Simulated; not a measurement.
# ZrO2 (P2_1/c): Zr_i (6-fold void), q = +4

Aim: the structure, spin and electronic states of Zr_i (6-fold void) in ZrO2 (P2_1/c) with charge +4. The model is a cell of 96 host atoms with 1 Zr put in.

Main program and level: unnamed code; plane-wave PAW DFT, r2SCAN; relaxation and single points of a defect supercell at fixed charge in a uniform background.

**1. Starting point**

The cell holds 97 atoms: 33 Zr and 64 O. Its edges and angles: a = 10.304 Å, b = 10.454 Å, c = 10.658 Å, α = 90.0°, β = 99.4°, γ = 90.0°. It derives from ZrO2 (space group P2_1/c). Nearest the centre at fractional (0.435, 0.018, 0.234): Zr97 at 0.00 Å, Zr25 at 2.03 Å, O54 at 2.03 Å, O36 at 2.03 Å, O9 at 2.03 Å, O35 at 2.17 Å, O53 at 2.21 Å, O32 at 2.62 Å. The cell carries charge +4.

The host's dielectric constants go in as inputs: principal values (4.99, 5.46, 5.48) for the electrons alone, principal values (17.55, 22.75, 24.92) with the ions, computed on the host (DFPT, PBEsol, on the r2SCAN cell), and a cell off the functional's own equilibrium shifts the ionic part.

The cell's shortest repeat is 10.3 Å.

**2. Geometry, r2SCAN**

Each atom starts 0.05 Å or so off its site in a random direction. Forces are taken at one point at (¼, ¼, ¼). The cell holds 4 electrons fewer than the neutral one, with a uniform background that keeps it neutral on the whole.

Input file qp4.relax/input.yaml:

```yaml
crystal:
  lattice:
    - [10.30448712, 0.0, 0.00352834]
    - [0.0, 10.45403705, 0.0]
    - [-1.74354127, 0.0, 10.51483505]
  atoms:
    - { symbol: Zr, position: [0.36192815, 0.47894413, 0.39512011] }
    - { symbol: Zr, position: [0.36192815, 0.27105587, 0.14512011] }
    - { symbol: Zr, position: [0.13807185, 0.22894413, 0.35487989] }
    - { symbol: Zr, position: [0.13807185, 0.02105587, 0.10487989] }
    - { symbol: O, position: [0.0346024, 0.08315554, 0.42201239] }
    - { symbol: O, position: [0.0346024, 0.16684446, 0.17201239] }
    - { symbol: O, position: [0.27519842, 0.12868602, 0.01104655] }
    - { symbol: O, position: [0.22480158, 0.37868602, 0.23895345] }
    - { symbol: O, position: [0.27519842, 0.12131398, 0.26104655] }
[... 1 atom line left out ...]
    - { symbol: O, position: [0.4653976, 0.33315554, 0.32798761] }
    - { symbol: O, position: [0.4653976, 0.41684446, 0.07798761] }
[... 4 atom lines left out ...]
    - { symbol: O, position: [0.0346024, 0.08315554, 0.92201239] }
[... 1 atom line left out ...]
    - { symbol: O, position: [0.27519842, 0.12868602, 0.51104655] }
[... 2 atom lines left out ...]
    - { symbol: O, position: [0.22480158, 0.37131398, 0.98895345] }
[... 2 atom lines left out ...]
    - { symbol: Zr, position: [0.36192815, 0.97894413, 0.39512011] }
    - { symbol: Zr, position: [0.36192815, 0.77105587, 0.14512011] }
    - { symbol: Zr, position: [0.13807185, 0.72894413, 0.35487989] }
[... 3 atom lines left out ...]
    - { symbol: O, position: [0.27519842, 0.62868602, 0.01104655] }
    - { symbol: O, position: [0.22480158, 0.87868602, 0.23895345] }
    - { symbol: O, position: [0.27519842, 0.62131398, 0.26104655] }
    - { symbol: O, position: [0.22480158, 0.87131398, 0.48895345] }
    - { symbol: O, position: [0.4653976, 0.83315554, 0.32798761] }
    - { symbol: O, position: [0.4653976, 0.91684446, 0.07798761] }
    - { symbol: Zr, position: [0.36192815, 0.97894413, 0.89512011] }
[... 8 atom lines left out ...]
    - { symbol: O, position: [0.22480158, 0.87131398, 0.98895345] }
    - { symbol: O, position: [0.4653976, 0.83315554, 0.82798761] }
    - { symbol: O, position: [0.4653976, 0.91684446, 0.57798761] }
[... 2 atom lines left out ...]
    - { symbol: Zr, position: [0.63807185, 0.22894413, 0.35487989] }
    - { symbol: Zr, position: [0.63807185, 0.02105587, 0.10487989] }
    - { symbol: O, position: [0.5346024, 0.08315554, 0.42201239] }
    - { symbol: O, position: [0.5346024, 0.16684446, 0.17201239] }
    - { symbol: O, position: [0.77519842, 0.12868602, 0.01104655] }
    - { symbol: O, position: [0.72480158, 0.37868602, 0.23895345] }
    - { symbol: O, position: [0.77519842, 0.12131398, 0.26104655] }
[... 6 atom lines left out ...]
    - { symbol: Zr, position: [0.63807185, 0.02105587, 0.60487989] }
    - { symbol: O, position: [0.5346024, 0.08315554, 0.92201239] }
    - { symbol: O, position: [0.5346024, 0.16684446, 0.67201239] }
    - { symbol: O, position: [0.77519842, 0.12868602, 0.51104655] }
[... 5 atom lines left out ...]
    - { symbol: Zr, position: [0.86192815, 0.97894413, 0.39512011] }
[... 1 atom line left out ...]
    - { symbol: Zr, position: [0.63807185, 0.72894413, 0.35487989] }
[... 2 atom lines left out ...]
    - { symbol: O, position: [0.5346024, 0.66684446, 0.17201239] }
[... 1 atom line left out ...]
    - { symbol: O, position: [0.72480158, 0.87868602, 0.23895345] }
[... 1 atom line left out ...]
    - { symbol: O, position: [0.72480158, 0.87131398, 0.48895345] }
[... 1 atom line left out ...]
    - { symbol: O, position: [0.9653976, 0.91684446, 0.07798761] }
[... 9 atom lines left out ...]
    - { symbol: O, position: [0.72480158, 0.87131398, 0.98895345] }
[... 2 atom lines left out ...]
    - { symbol: Zr, position: [0.435378, 0.017799, 0.233722] }
  host:
    repeats: [2, 2, 2]
    atoms:
      - { symbol: Zr, position: [0.7238563, 0.95788826, 0.79024022] }
      - { symbol: Zr, position: [0.7238563, 0.54211174, 0.29024022] }
      # ... 10 more atoms of the perfect host
total_charge: 4
basis:
  ecutwfc: 500
  xc_grid: 2
hamiltonian:
  xc: r2scan
  pseudopotentials: { kind: paw, paw: { folder: soft_1 } }
kpoints:
  mp_grid: { grid: [1, 1, 1], shift: [0.25, 0.25, 0.25] }
scf:
  occupations: { method: fixed }
  max_iter: 60
output:
  forces: true
  charged_corrections:
    epsilon: [[5.41, 0.0, 0.17], [0.0, 5.46, 0.0], [0.17, 0.0, 5.06]]
    static_epsilon: [[24.57, 0.0, 1.56], [0.0, 22.75, 0.0], [1.56, 0.0, 17.9]]
    defect_position: [0.435378, 0.017799, 0.233722]
relax:
  f_tol: 0.02
  max_steps: 80
  random_displacement: { amplitude: 0.05, seed: 5320 }
checkpoint:
  write: "../qp4.relax.run"
  compress: false
  write_wavefunctions: true
  write_every: 100000
```

Launch:

```
> dft run input.yaml --threads 6 --pin off --max-ram 37683MiB --backend cuda --events-out ev --progress --plain --runs-dir out
```

Numbers of over 12 decimals in the logs are rounded to 6 here.

The program printed:

```text
[... repeated set-up lines and file paths are left out, and long positions are rounded to six places ...]
Engine: dft, x86_64-unknown-linux-gnu
Pseudopotentials: kind: paw
Pseudopotential: Zr, paw, valence charge 12, recommended cutoff 500 eV (meta_gga), soft_1/Zr.paw
Pseudopotential: O, paw, valence charge 6, recommended cutoff 500 eV (meta_gga), soft_1/O.paw
Functional definition: r2SCAN
  parameter k0 = 0.174
  parameter k1 = 0.065
  parameter a1 = 4.9479
  exchange = r2scan_x(k0 = k0, k1 = k1, a1 = a1)
  correlation = r2scan_c
device memory: the entry about to start is reckoned to put 6.4 GiB on a device that reports 73.3 GiB free
GPU FFT provider: cuFFT
GPU libraries: cuBLAS 13.8.2, cuFFT 12.4.0, cuSOLVER 12.3.4
Crystal: 97 atoms, lattice volume = 1132.759 Å³
Basis set: ecut = 500 eV, 28759 PW (Γ), exchange–correlation on 160×160×160 points (8 copies of the dense FFT grid, shifted against one another)
Bands: 485, of which v1, the nominal top of the filled ones, is band 388 counted from 1 (387 counted from 0)
Symmetry: 1 space group operations
k-points: 1
Non-local potential: Zr, projectors of the file, l = 0: 3, l = 1: 2, l = 2: 2, l = 3: 1
Non-local potential: O, projectors of the file, l = 0: 2, l = 1: 2, l = 2: 1
PAW form: soft (Blöchl's): semilocal exchange-correlation on the pseudo side does not see the compensation charge
PAW frozen core: Zr, regenerated for the run's functional (the file was generated under x = pbe(κ = 0.804, μ = 0.219515), c = pbe(β = 0.066725))
PAW frozen core: O, regenerated for the run's functional (the file was generated under x = pbe(κ = 0.804, μ = 0.219515), c = pbe(β = 0.066725))
PAW one-centre angular grid: Zr, 590 points (default); XC on 160 Gauss nodes
PAW one-centre angular grid: O, 302 points (default); XC on 160 Gauss nodes
Initial density: superposition of atomic densities (chi_scale 0.1, normalization cell, long waves kept (reshape's long-wave potential 0.48 eV rms))
Initial wavefunctions: pseudopotential atomic-orbital guess
GPU buffer pool allocated for 512000 grid points (all kernels)
GPU transforms: local potential: pruned to the plane-wave sphere, on 75×80×80; band sums: pruned to the plane-wave sphere, on 80×80×80
Functional: x = r2scan, c = r2scan; τ floored in thin density (d = 2e-4 eV/Å³)
SCF iter   1: F=—  HF=-175063.585876 eV  |F-HF|=—  |Δ(HF+E_count)|=         —  Δρ=7.66e-2  dr2=1.61e2  dr2_τ=1.06e1  ethr=3.10e-3  ⟨swp⟩=5.0  Hψ=1823  notcnv=0  defer=93
preconditioner: auto → Resta (q_TF=auto, 2.562 Å⁻¹)  ε∞=3.8  [insulator: Δε(μ)=0.060 eV  Ē_g=17.368 eV  n_scr=316 (ndim 8)  ℏωp=29.1 eV  f_vac=0.000  ε∞_Penn≈3.8]
SCF iter   2: F=—  HF=-175059.864921 eV  |F-HF|=—  |Δ(HF+E_count)|=    3.72e0  Δρ=4.66e-2  dr2=4.45e1  dr2_τ=5.52e0  ethr=3.10e-3  ⟨swp⟩=5.0  Hψ=888  notcnv=0  defer=95
SCF iter   3: F=—  HF=-175055.713073 eV  |F-HF|=—  |Δ(HF+E_count)|=    4.15e0  Δρ=2.75e-2  dr2=1.07e1  dr2_τ=5.30e-1  ethr=3.10e-3  ⟨swp⟩=3.0  Hψ=781  notcnv=0  defer=95
SCF iter   4: F=—  HF=-175056.655267 eV  |F-HF|=—  |Δ(HF+E_count)|=   9.42e-1  Δρ=2.26e-2  dr2=2.08e1  dr2_τ=6.66e-1  ethr=1.37e-3  ⟨swp⟩=3.0  Hψ=912  notcnv=0  defer=95
SCF iter   5: F=—  HF=-175055.891645 eV  |F-HF|=—  |Δ(HF+E_count)|=   7.64e-1  Δρ=1.20e-2  dr2=1.98e0  dr2_τ=2.12e-1  ethr=1.37e-3  ⟨swp⟩=2.0  Hψ=520  notcnv=0  defer=95
SCF iter   6: F=—  HF=-175055.619156 eV  |F-HF|=—  |Δ(HF+E_count)|=   2.72e-1  Δρ=5.61e-3  dr2=5.38e-1  dr2_τ=7.85e-3  ethr=2.55e-4  ⟨swp⟩=2.0  Hψ=717  notcnv=0  defer=95
SCF iter   7: F=—  HF=-175055.560693 eV  |F-HF|=—  |Δ(HF+E_count)|=   5.85e-2  Δρ=2.94e-3  dr2=1.72e-1  dr2_τ=4.07e-3  ethr=6.94e-5  ⟨swp⟩=2.0  Hψ=470  notcnv=0  defer=95
SCF iter   8: F=—  HF=-175055.550175 eV  |F-HF|=—  |Δ(HF+E_count)|=   1.05e-2  Δρ=1.63e-3  dr2=7.26e-2  dr2_τ=2.46e-3  ethr=2.21e-5  ⟨swp⟩=3.0  Hψ=749  notcnv=0  defer=95
SCF iter   9: F=—  HF=-175055.543314 eV  |F-HF|=—  |Δ(HF+E_count)|=   6.86e-3  Δρ=6.51e-4  dr2=1.61e-2  dr2_τ=3.31e-4  ethr=9.35e-6  ⟨swp⟩=2.0  Hψ=610  notcnv=0  defer=95
SCF iter  10: F=—  HF=-175055.536722 eV  |F-HF|=—  |Δ(HF+E_count)|=   6.59e-3  Δρ=2.19e-4  dr2=5.93e-4  dr2_τ=5.25e-5  ethr=2.07e-6  ⟨swp⟩=2.0  Hψ=875  notcnv=0  defer=95
SCF iter  11: F=—  HF=-175055.537991 eV  |F-HF|=—  |Δ(HF+E_count)|=   1.27e-3  Δρ=1.02e-4  dr2=1.53e-4  dr2_τ=1.07e-5  ethr=7.64e-8  ⟨swp⟩=2.0  Hψ=780  notcnv=0  defer=93
SCF iter  12: F=—  HF=-175055.537976 eV  |F-HF|=—  |Δ(HF+E_count)|=   1.47e-5  Δρ=4.99e-5  dr2=3.28e-5  dr2_τ=3.58e-6  ethr=1.97e-8  ⟨swp⟩=2.0  Hψ=747  notcnv=0  defer=93
SCF iter  13: F=-175055.537971 eV  HF=-175055.537973 eV  |F-HF|=1.34e-6  |Δ(HF+E_count)|=   3.76e-6  Δρ=1.32e-5  dr2=2.56e-6  dr2_τ=1.05e-7  ethr=1.29e-9  ⟨swp⟩=4.0  Hψ=1458  notcnv=0
SCF 1 converged in 13 iterations: F = -175055.537971 eV  dr2 = 2.56e-6
  greatest PAW one-centre occupation: 1.006 electrons in one spin orbital (limit 2), on the Zr atom at site 96 (counted from 0), in its partial waves of l = 0
relax step   1: F+E_penalty+E_count = -175055.53797122 eV  Δ(F+E_penalty+E_count) = +0.000e0 eV  max|allowed force component| = 2.216e1 eV/Å  Δτ_max = 0.0000 Å  (13 SCF iters, dr2 threshold 1.00e-5 eV, accepted)
[... the SCF cycles and remarks between the steps are left out from here to the last step ...]
relax step   2: F+E_penalty+E_count = -175063.88799322 eV  Δ(F+E_penalty+E_count) = -8.350e0 eV  max|allowed force component| = 9.503e0 eV/Å  Δτ_max = 0.1949 Å  (6 SCF iters, dr2 threshold 1.00e-4 eV, accepted)
relax step   3: F+E_penalty+E_count = -175068.91508596 eV  Δ(F+E_penalty+E_count) = -5.027e0 eV  max|allowed force component| = 2.847e0 eV/Å  Δτ_max = 0.1948 Å  (6 SCF iters, dr2 threshold 1.00e-4 eV, accepted)
relax step   4: F+E_penalty+E_count = -175070.16322381 eV  Δ(F+E_penalty+E_count) = -1.248e0 eV  max|allowed force component| = 3.298e-1 eV/Å  Δτ_max = 0.2000 Å  (7 SCF iters, dr2 threshold 1.00e-4 eV, accepted)
relax step   5: F+E_penalty+E_count = -175070.26114831 eV  Δ(F+E_penalty+E_count) = -9.792e-2 eV  max|allowed force component| = 1.807e-1 eV/Å  Δτ_max = 0.2000 Å  (7 SCF iters, dr2 threshold 6.80e-6 eV, accepted)
relax step   6: F+E_penalty+E_count = -175070.27381714 eV  Δ(F+E_penalty+E_count) = -1.267e-2 eV  max|allowed force component| = 7.948e-2 eV/Å  Δτ_max = 0.0395 Å  (6 SCF iters, dr2 threshold 2.04e-6 eV, accepted)
relax step   7: F+E_penalty+E_count = -175070.27681037 eV  Δ(F+E_penalty+E_count) = -2.993e-3 eV  max|allowed force component| = 1.074e-2 eV/Å  Δτ_max = 0.0155 Å  (6 SCF iters, dr2 threshold 1.22e-6 eV, accepted)
iter 1 solved again at ethr=2.77e-11 eV; its pass at ethr=3.10e-3 eV (dr2=2.15e-7 eV) is discarded
SCF iter   1: F=—  HF=-175070.276810 eV  |F-HF|=—  |Δ(HF+E_count)|=         —  Δρ=5.36e-6  dr2=2.16e-7  dr2_τ=2.48e-8  ethr=2.77e-11  ⟨swp⟩=2.0  Hψ=1567  notcnv=0  defer=92
SCF iter   2: F=-175070.276810 eV  HF=-175070.276810 eV  |F-HF|=3.30e-8  |Δ(HF+E_count)|=   2.74e-8  Δρ=2.49e-6  dr2=4.68e-8  dr2_τ=7.54e-9  ethr=1.29e-11  ⟨swp⟩=2.0  Hψ=1526  notcnv=0
SCF 8 converged in 2 iterations: F = -175070.276810 eV  dr2 = 4.68e-8
relax step   8: F+E_penalty+E_count = -175070.27681044 eV  Δ(F+E_penalty+E_count) = -7.226e-8 eV  max|allowed force component| = 1.075e-2 eV/Å  Δτ_max = 0.0000 Å  (2 SCF iters, accepted)
NSCF: frozen V_eff on 1 k-points
the band table was solved once a step of the walk had ended and its energy, with any forces and stress, was formed, with the checks that follow a solve (2470 applications of the Hamiltonian). They found nothing against the state; [...]
iter 1 solved again at ethr=6.07e-12 eV; its pass at ethr=3.10e-3 eV (dr2=4.71e-8 eV) is discarded
SCF iter   1: F=—  HF=-175070.276810 eV  |F-HF|=—  |Δ(HF+E_count)|=         —  Δρ=2.49e-6  dr2=4.68e-8  dr2_τ=7.54e-9  ethr=6.07e-12  ⟨swp⟩=2.0  Hψ=1733  notcnv=0
SCF iter   2: F=-175070.276810 eV  HF=-175070.276810 eV  |F-HF|=1.48e-8  |Δ(HF+E_count)|=   2.36e-8  Δρ=1.51e-6  dr2=1.89e-8  dr2_τ=1.61e-9  ethr=6.03e-12  ⟨swp⟩=3.0  Hψ=1069  notcnv=0
SCF 9 converged in 2 iterations: F = -175070.276810 eV  dr2 = 1.89e-8
NSCF: frozen V_eff on 1 k-points
the band table was solved once a step of the walk had ended and its energy, with any forces and stress, was formed, with the checks that follow a solve (1783 applications of the Hamiltonian). They found nothing against the state; [...]
SCF converged after 2 iterations
Free energy (F): -175070.276810 eV
Harris-Foulkes:  -175070.276810 eV  (|F-HF|=1.48e-8)
Internal energy: -175070.276810 eV  (E = F + TS)
E sigma→0 (E₀):  -175070.276810 eV
Fermi energy:    10.216280 eV
--- Per-component energies (eV) ---
  E_band       = -3582.021557
  E_kinetic    = 21311.880286
  E_local      = -40200.383577  (includes V_loc(G=0)·N_el)
  E_nonlocal   = 5661.373673
  E_hartree    = 14052.853550
  E_xc         = -9505.818694
  E_vxc        = -13272.908748  (∫ρ·V_xc dr)
  E_paw        = -108894.352272  (= ΣΔE_a)
  E_vpaw       = -5997.630843  (= ΣTr[D̂ρ^β])
  E_aug_tail   = 0.016961  (compensation charges beyond the density's cutoff)
  E_vtau       = 809.924059  (kinetic-family band-sum trace: ∫τ·v_τ [+ j·A + Jᵃ·Aᵃ] dr)
  E_ewald      = -57488.366025
  E_core_change = -7.480712  (= ΣΔE_core)
  E_smearing   = -0.000000  (= −TS)
  E_closure    = 0.000000  (closes the sum)
  E_deformation_potential = 82.341019  (in the stress; not in F)
  Σ components = -175070.276810   (vs F -175070.276810, Δ=0.00e0)
--- Forces (eV/Å), atoms counted from 1 ---
  atom   1  Zr     0.00036043    -0.00073155    -0.00209436
  atom   2  Zr     0.00601941    -0.00336031    -0.00688627
  [... 6 atoms left out ...]
  atom   9  O      0.00307180    -0.00443521     0.00389468
  [... 15 atoms left out ...]
  atom  25  Zr    -0.00852188    -0.00034291     0.00501690
  atom  26  Zr     0.00055663    -0.00454477    -0.00265460
  [... 5 atoms left out ...]
  atom  32  O      0.00631789    -0.00182048     0.00912385
  [... 2 atoms left out ...]
  atom  35  O     -0.00215241     0.00867789    -0.00193725
  atom  36  O     -0.00649427     0.00088413     0.00732013
  [... 15 atoms left out ...]
  atom  52  Zr     0.00329846     0.01020394    -0.00463182
  atom  53  O      0.00898129     0.00386692    -0.00086087
  atom  54  O     -0.00278162     0.00748138     0.00041245
  [... 42 atoms left out ...]
  atom  97  Zr     0.00127602    -0.00285569     0.00378041
  max |Σ_I F_I| component: 8.78e-4 eV/Å
--- Charged-cell corrections in eV (Makov–Payne, q = +4.000 e, ε = [[24.570, 0.000, 1.560], [0.000, 22.750, 0.000], [1.560, 0.000, 17.900]]) ---
  F (periodic)     = -175070.276810  (uncorrected; the corrections below are reported, never added to it)
  E_corr1          = +1.446768  (monopole, q²α_M/2ε̄L, of the cell on which ε is isotropic)
  F Makov-Payne    = -175068.830043  (F + E_corr1; no measured alignment; for a localised charge, not one spread in a band: unchecked)
  no potential alignment in this run, which stands beside a crystal: run the host's input off dft write-host-input, and read the two finished runs by dft place-levels (neither reads a slab, a wire or a sheet, whose cell leaves a vacuum)
--- Band table (eV) ---
  k-point 0: bands = ["-38.9159", "-38.7776", "-38.7346", "-38.7182", [... 477 left out ...] "17.7332", "17.7497", "17.7930", "17.8206"]
--- Relaxed structure (8 steps of the walk, 8 accepted, 0 SCFs on fresh bases) ---
  F+E_penalty+E_count = -175070.27681044 eV   max|allowed force component| = 1.075e-2 eV/Å
  atoms:
    - { symbol: Zr, position: [0.362539, 0.479627, 0.399195] }
    - { symbol: Zr, position: [0.357515, 0.288614, 0.145639] }
    [... 6 atoms left out ...]
    - { symbol: O, position: [0.283514, 0.124853, 0.280333] }
    [... 15 atoms left out ...]
    - { symbol: Zr, position: [0.339183, 0.977050, 0.438315] }
    - { symbol: Zr, position: [0.355667, 0.751062, 0.143238] }
    [... 5 atoms left out ...]
    - { symbol: O, position: [0.236557, 0.888794, 0.243561] }
    [... 2 atoms left out ...]
    - { symbol: O, position: [0.467424, 0.848181, 0.320719] }
    - { symbol: O, position: [0.478679, 0.912724, 0.078979] }
    [... 15 atoms left out ...]
    - { symbol: Zr, position: [0.668384, 0.020002, 0.087606] }
    - { symbol: O, position: [0.527992, 0.078441, 0.406855] }
    - { symbol: O, position: [0.541904, 0.163291, 0.170257] }
    [... 42 atoms left out ...]
    - { symbol: Zr, position: [0.435325, 0.020440, 0.220988] }
```

It took 20 s on 1 × NVIDIA H100 80GB HBM3 with 6 threads of AMD EPYC 7R13 (Zen 3), shared host; peak memory 2.2 GiB; 29 s of CPU time.

Relaxation path:

```tsv
step	energy less that of the first step (eV)	largest force component (eV/Å)
1	0.0000	22.1607
2	-8.3500	9.5034
3	-13.3771	2.8472
4	-14.6253	0.3298
5	-14.7232	0.1807
6	-14.7358	0.0795
7	-14.7388	0.0107
8	-14.7388	0.0107
```

The atoms that moved most (Å, from the sites as typed, ahead of the random displacement, the mean shift of all atoms taken out):

```tsv
atom	dx	dy	dz	length
Zr25	-0.311	-0.022	0.451	0.548
O7	0.199	-0.198	0.375	0.468
Zr52	0.341	-0.013	-0.185	0.389
O34	-0.156	-0.099	0.146	0.236
Zr26	-0.062	-0.211	-0.023	0.221
Zr16	-0.154	-0.007	0.150	0.215
O9	0.051	0.035	0.199	0.209
O19	-0.096	-0.043	0.178	0.207
```

The largest force component ends at 0.0107 eV/Å, within the tolerance of 0.02 eV/Å. The energy fell by 14.74 eV, counted from the randomly displaced start.

Neighbours of Zr97 at the end:

```tsv
atom	distance (Å)
O54	1.981
O36	1.995
O9	2.088
O35	2.090
O53	2.142
O7	2.324
O32	2.512
Zr25	2.702
```

[end of part 1 of 2]

[Logs are printed without paths, hosts, clocks, repeated set-up lines and the standing remarks that a program may print on its own settings, such as how far it seeks lower states.]

[Hosts, paths, dates, database ids (printed as entryN), source tags and the programs' standing remarks are cut or masked in the printed files.]

[A defect's name tells the site on which it was built; relaxed atoms can leave that site.]

[For some hosts the program warned that the k-mesh of the response run may be too coarse for force constants and the static dielectric constant; such warnings are not shown here.]
